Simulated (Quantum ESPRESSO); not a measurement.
**TbN: parallel and opposed starts**

A self-consistent run ends on one state, which hangs on the start. Several orders of TbN are started in Quantum ESPRESSO and their energies compared.

Method: PBE with U = 3.6 eV on Tb f (atomic projectors); plane waves with SSSP 1.3 efficiency PBE potentials, no spin-orbit coupling, in Quantum ESPRESSO 7.5.

Most raw output is cut from this account.

### Step 1. Set-up

It takes space group Fm-3m (No. 225, cubic). Conventional cell: a = 4.933 Å, b = 4.933 Å, c = 4.933 Å, α = 90.00°, β = 90.00°, γ = 90.00°. Nearest to Tb lie 6 N at 2.47 Å. N has 6 Tb at 2.47 Å nearest. Farther neighbours and most contacts between anions are not listed.

Structure file:

```cif
data_structure
_symmetry_space_group_name_H-M 'Fm-3m'
_symmetry_Int_Tables_number 225
_cell_length_a 4.9330
_cell_length_b 4.9330
_cell_length_c 4.9330
_cell_angle_alpha 90.000
_cell_angle_beta 90.000
_cell_angle_gamma 90.000
_cell_volume 120.04
loop_
_atom_site_label
_atom_site_type_symbol
_atom_site_symmetry_multiplicity
_atom_site_Wyckoff_symbol
_atom_site_fract_x
_atom_site_fract_y
_atom_site_fract_z
_atom_site_occupancy
Tb1 Tb 4 a 0.00000 0.00000 0.00000 1
N1 N 4 b 0.50000 0.00000 0.00000 1
```

The cell comes from the Crystallography Open Database.

### Step 2. Run 1 (ferro +)

The signs are those of the starting moments on the seeded atoms, the atoms that are given a moment.

The input, pw.in:

```
&CONTROL
  calculation = 'scf'
  prefix = 'pwscf'
  outdir = './tmp'
  pseudo_dir = './pseudo'
  disk_io = 'nowf'
/
&SYSTEM
  ibrav = 0
  celldm(1) = 8
  nat = 2
  ntyp = 2
  ecutwfc = 60
  ecutrho = 480
  nbnd = 22
  occupations = 'smearing'
  smearing = 'fd'
  degauss = 0.00999582
  nspin = 2
  starting_magnetization(1) = 0.3158
  starting_magnetization(2) = 0
/
&ELECTRONS
  conv_thr = 4d-09
  electron_maxstep = 150
  mixing_beta = 0.3
/
ATOMIC_SPECIES
Tb    158.9254 Tb.paw.z_19.atompaw.wentzcovitch.v1.2.upf
N      14.0070 N.pbe-n-radius_5.UPF
CELL_PARAMETERS alat
   0.0000000000000    0.5826261857987    0.5826261857987
   0.5826261857987    0.0000000000000    0.5826261857987
   0.5826261857987    0.5826261857987    0.0000000000000
ATOMIC_POSITIONS crystal
Tb      0.0000000000    0.0000000000    0.0000000000
N       0.5000000000    0.5000000000    0.5000000000
K_POINTS automatic
8 8 8 0 0 0
HUBBARD {atomic}
U Tb-4f 3.6000
```

The run is started by

```bash
$ OMP_NUM_THREADS=1 mpirun -n 2 pw.x -nk 2 -in pw.in > pw.out
```

Run time: 51 s. Hardware: 2 MPI ranks of Arm Neoverse V2, shared host; peak memory 0.52 GiB.

Spin moment in the atom's sphere by atom:

| atom | spin moment in the atom's sphere (μB) |
| --- | --- |
| Tb1 | 6.08 |
| N2 | -0.02 |

This step gave:

```
smearing term TS       : 0.2412 eV
magnetization          : 6.146 μB
absolute magnetization : 6.183 μB
final state            : ferromagnetic
```

### Step 3. Start 2: antiferro q=(0,1/2,1/2) +−

This order needs a doubled cell of 4 atoms. The wavevector q is in fractions of the reciprocal vectors of the crystal's primitive cell, as the cells of these inputs are built from it; moments change sign between cells as cos(2π q·R).

The input, pw.in:

```
&CONTROL
  calculation = 'scf'
  prefix = 'pwscf'
  outdir = './tmp'
  pseudo_dir = './pseudo'
  disk_io = 'nowf'
/
&SYSTEM
  ibrav = 0
  celldm(1) = 8
  nat = 4
  ntyp = 3
  ecutwfc = 60
  ecutrho = 480
  nbnd = 33
  occupations = 'smearing'
  smearing = 'fd'
  degauss = 0.00999582
  nspin = 2
  starting_magnetization(1) = 0.3158
  starting_magnetization(2) = -0.3158
  starting_magnetization(3) = 0
/
&ELECTRONS
  conv_thr = 8d-09
  electron_maxstep = 150
  mixing_beta = 0.3
/
ATOMIC_SPECIES
Tb1   158.9254 Tb.paw.z_19.atompaw.wentzcovitch.v1.2.upf
Tb2   158.9254 Tb.paw.z_19.atompaw.wentzcovitch.v1.2.upf
N      14.0070 N.pbe-n-radius_5.UPF
CELL_PARAMETERS alat
   0.0000000000000    0.5826261857987    0.5826261857987
   1.1652523715974    0.0000000000000    1.1652523715974
   1.1652523715974    0.5826261857987    0.5826261857987
ATOMIC_POSITIONS crystal
Tb1     0.0000000000    0.0000000000    0.0000000000
Tb2     0.0000000000    0.5000000000    0.0000000000
N       0.5000000000    0.0000000000    0.5000000000
N       0.5000000000    0.5000000000    0.5000000000
K_POINTS automatic
8 4 8 0 0 0
HUBBARD {atomic}
U Tb1-4f 3.6000
U Tb2-4f 3.6000
```

It took 11 min on 2 MPI ranks; peak memory 1.1 GiB; 22 min of CPU time.

Spin moment in the atom's sphere by atom:

| atom | spin moment in the atom's sphere (μB) |
| --- | --- |
| Tb1 | 5.95 |
| Tb2 | -6.10 |
| N3 | 0.00 |
| N4 | -0.06 |

Read from the output:

- smearing term TS: 0.2668 eV
- magnetization: -0.16 μB
- absolute magnetization: 12.35 μB
- final state: antiferromagnetic

### Step 4. Start 3: antiferro q=(0,0,1/2) +−

This order needs a doubled cell of 4 atoms.

pw.in: that of step 3 with these lines changed.

```diff
@@ -34,11 +34,11 @@
    0.0000000000000    0.5826261857987    0.5826261857987
-   1.1652523715974    0.0000000000000    1.1652523715974
-   1.1652523715974    0.5826261857987    0.5826261857987
+   0.5826261857987    0.0000000000000    0.5826261857987
+   1.1652523715974    1.1652523715974    0.0000000000000
 ATOMIC_POSITIONS crystal
 Tb1     0.0000000000    0.0000000000    0.0000000000
-Tb2     0.0000000000    0.5000000000    0.0000000000
-N       0.5000000000    0.0000000000    0.5000000000
-N       0.5000000000    0.5000000000    0.5000000000
+Tb2     0.0000000000    0.0000000000    0.5000000000
+N       0.5000000000    0.5000000000    0.2500000000
+N       0.5000000000    0.5000000000    0.7500000000
 K_POINTS automatic
-8 4 8 0 0 0
+8 8 4 0 0 0
 HUBBARD {atomic}
```

The job ended after 26 min (2 MPI ranks; peak memory 1 GiB).

Residual by cycle:

cycle, log10 residual and a bar from the least value:
```
        1        1.5 ##############################
       15       -0.8 #################
       28       -0.9 ################
       42       -2.9 #####
       55       -1.9 ###########
       69       -3.2 ###
       82       -3.4 ##
       96       -3.5 #
      109       -1.7 ############
      123       -2.4 ########
      136       -3.7 
      150       -3.7
```

The run stopped without converging, so none of its numbers is a property of the system.

After 150 cycles the residual stands at 2.0e-4, against 1.8e-4 at cycle 76 and a least value of 1.5e-4. The cap of 150 cycles in the input ended the loop.

### Step 5. Run 4 (no spin polarisation)

The input, pw.in:

```
&CONTROL
  calculation = 'scf'
  prefix = 'pwscf'
  outdir = './tmp'
  pseudo_dir = './pseudo'
  disk_io = 'nowf'
/
&SYSTEM
  ibrav = 0
  celldm(1) = 8
  nat = 2
  ntyp = 2
  ecutwfc = 60
  ecutrho = 480
  nbnd = 19
  occupations = 'smearing'
  smearing = 'fd'
  degauss = 0.00999582
/
&ELECTRONS
  conv_thr = 4d-09
  electron_maxstep = 150
  mixing_beta = 0.3
/
ATOMIC_SPECIES
Tb    158.9254 Tb.paw.z_19.atompaw.wentzcovitch.v1.2.upf
N      14.0070 N.pbe-n-radius_5.UPF
CELL_PARAMETERS alat
   0.0000000000000    0.5826261857987    0.5826261857987
   0.5826261857987    0.0000000000000    0.5826261857987
   0.5826261857987    0.5826261857987    0.0000000000000
ATOMIC_POSITIONS crystal
Tb      0.0000000000    0.0000000000    0.0000000000
N       0.5000000000    0.5000000000    0.5000000000
K_POINTS automatic
8 8 8 0 0 0
HUBBARD {atomic}
U Tb-4f 3.6000
```

Run time: 35 s. Hardware: 2 MPI ranks; peak memory 0.49 GiB; 70 s of CPU time.

Read from the output:

```yaml
smearing_term_ts: 1.043 eV
final_state: non-magnetic (no spin polarisation)
```

### Step 6. Ranking

An order is kept where moments of 0.15 μB or more survive with the typed signs; meshes match where a doubled cell samples the same k points as the first cell.

Orders:

| start | final state | typed order kept | energy over the lowest (meV a seeded atom) | largest site moment (μB) | net moment (μB a cell of the first run) | mesh matched | CPU time (s) |
| --- | --- | --- | --- | --- | --- | --- | --- |
| ferro + | ferromagnetic | yes | 373.9 | 6.076 | 6.146 | yes | 102 |
| antiferro q=(0,1/2,1/2) +- | antiferromagnetic | yes | 0 | 6.098 | 0.08006 | yes | 1340 |
| no spin polarisation | non-magnetic | - | 10237 | 0 | 0 | yes | 69.84 |

### Step 7. Fillings of the first corrected shells

| start | type | spin | occupation numbers |
| --- | --- | --- | --- |
| ferro + | Tb | up | 1.000 1.000 1.000 1.000 1.000 1.000 1.000 |
| ferro + | Tb | down | 0.010 0.010 0.010 0.171 0.254 0.254 0.254 |
| antiferro q=(0,1/2,1/2) +- | Tb1 | up | 0.998 0.999 0.999 1.000 1.000 1.000 1.000 |
| antiferro q=(0,1/2,1/2) +- | Tb1 | down | 0.003 0.007 0.007 0.009 0.023 0.023 0.980 |
| antiferro q=(0,1/2,1/2) +- | Tb2 | up | 0.012 0.012 0.012 0.172 0.246 0.246 0.249 |
| antiferro q=(0,1/2,1/2) +- | Tb2 | down | 1.000 1.000 1.000 1.000 1.000 1.000 1.000 |

### Step 8. Summary of results

| Quantity | Value |
| --- | --- |
| moments, largest by run | 6.08, 6.10, 0 μB |
| spread of the energies of the runs with moments | 374 meV a seeded atom |

In words: Under a U these runs seem to end in unlike orbital states: the fillings of their corrected shells differ, or their energies lie too far apart for exchange alone. The differences are then no exchange energies, and the ranking says little of the magnetic order. Seeding all runs from one set of occupation matrices is the usual remedy. Open 4f shells have many stationary orbital fillings, so the state need not be the lowest, and spin-only moments miss the orbital part. Energies are free energies at an electronic temperature of 1580 K, which lowers moments and differences where the moments are itinerant.

[Logs and program files are shortened in this print: banners, set-up blocks, solver, clock and traceback lines can be left out without a mark of their own.]

[Logs are printed without paths, hosts, clocks, repeated set-up lines and the standing remarks that a program may print on its own settings, such as how far it seeks lower states.]

[Hosts, paths, dates, database ids (printed as entryN), source tags and the programs' standing remarks are cut or masked in the printed files.]

[Where a cell is said to come from a database of computed structures, the database is the Materials Project.]
